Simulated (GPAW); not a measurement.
TlCl (Fm-3m), treated twice.

```xyz
2
Lattice="0.0000 3.2196 3.2196 3.2196 0.0000 3.2196 3.2196 3.2196 0.0000" Properties=species:S:1:pos:R:3 pbc="T T T"
Tl    0.0000    0.0000    0.0000
Cl    3.2196    3.2196    3.2196
```

The cell and positions are those that the Materials Project relaxed with its own functionals (PBE, PBE+U or r2SCAN), kept fixed. This is not the form that TlCl usually takes at ambient conditions. Spin-orbit coupling is left out unless a run names it.

The first (GPAW, G0W0 on LDA, PAW, 4×4×4 mesh, 199 bands, screening to 120 eV, Godby-Needs plasmon pole) moved the gap on the mesh from 2.13 eV to 3.52 eV.

Question: What gap does the second give (GPAW, one-shot PBE0 on LDA, PAW, 4×4×4 mesh, static)?

3.92 eV, that is +0.40 eV from the first. A hybrid holds a fixed share of exchange, and no screening is computed.

Wall times in the study that this comes from, which may hold more runs than are used here (GPAW, TlCl, 2 atoms, cutoff 450 eV), all on 4 MPI ranks of Arm Neoverse V2, shared host:

| run | level | k-mesh | bands | screening cutoff | frequencies | wall time |
| --- | --- | --- | --- | --- | --- | --- |
| SCF | LDA | 6×6×6 | – | – | – | 4.2 s |
| states at fixed density | LDA | 4×4×4 | 438 | – | – | 9.8 s |
| G0W0 | LDA | 4×4×4 | 199 | 120 eV | plasmon pole | 53 s |
| hybrid levels | PBE0 on LDA | 4×4×4 | – | – | – | 2.9 s |

Each time is that of one step. Some steps read the files of earlier runs, which need not all be listed here.

[Paths, hosts, dates, memory and timing lines, banners, echoed tables and standing remarks are left out of the program output.]

[Logs are printed without paths, hosts, clocks, repeated set-up lines and the standing remarks that a program may print on its own settings, such as how far it seeks lower states.]

[Runs of the session that timed out or met a known fault of the program may be left out.]

[Hosts, paths, dates, database ids (printed as entryN), source tags and the programs' standing remarks are cut or masked in the printed files.]
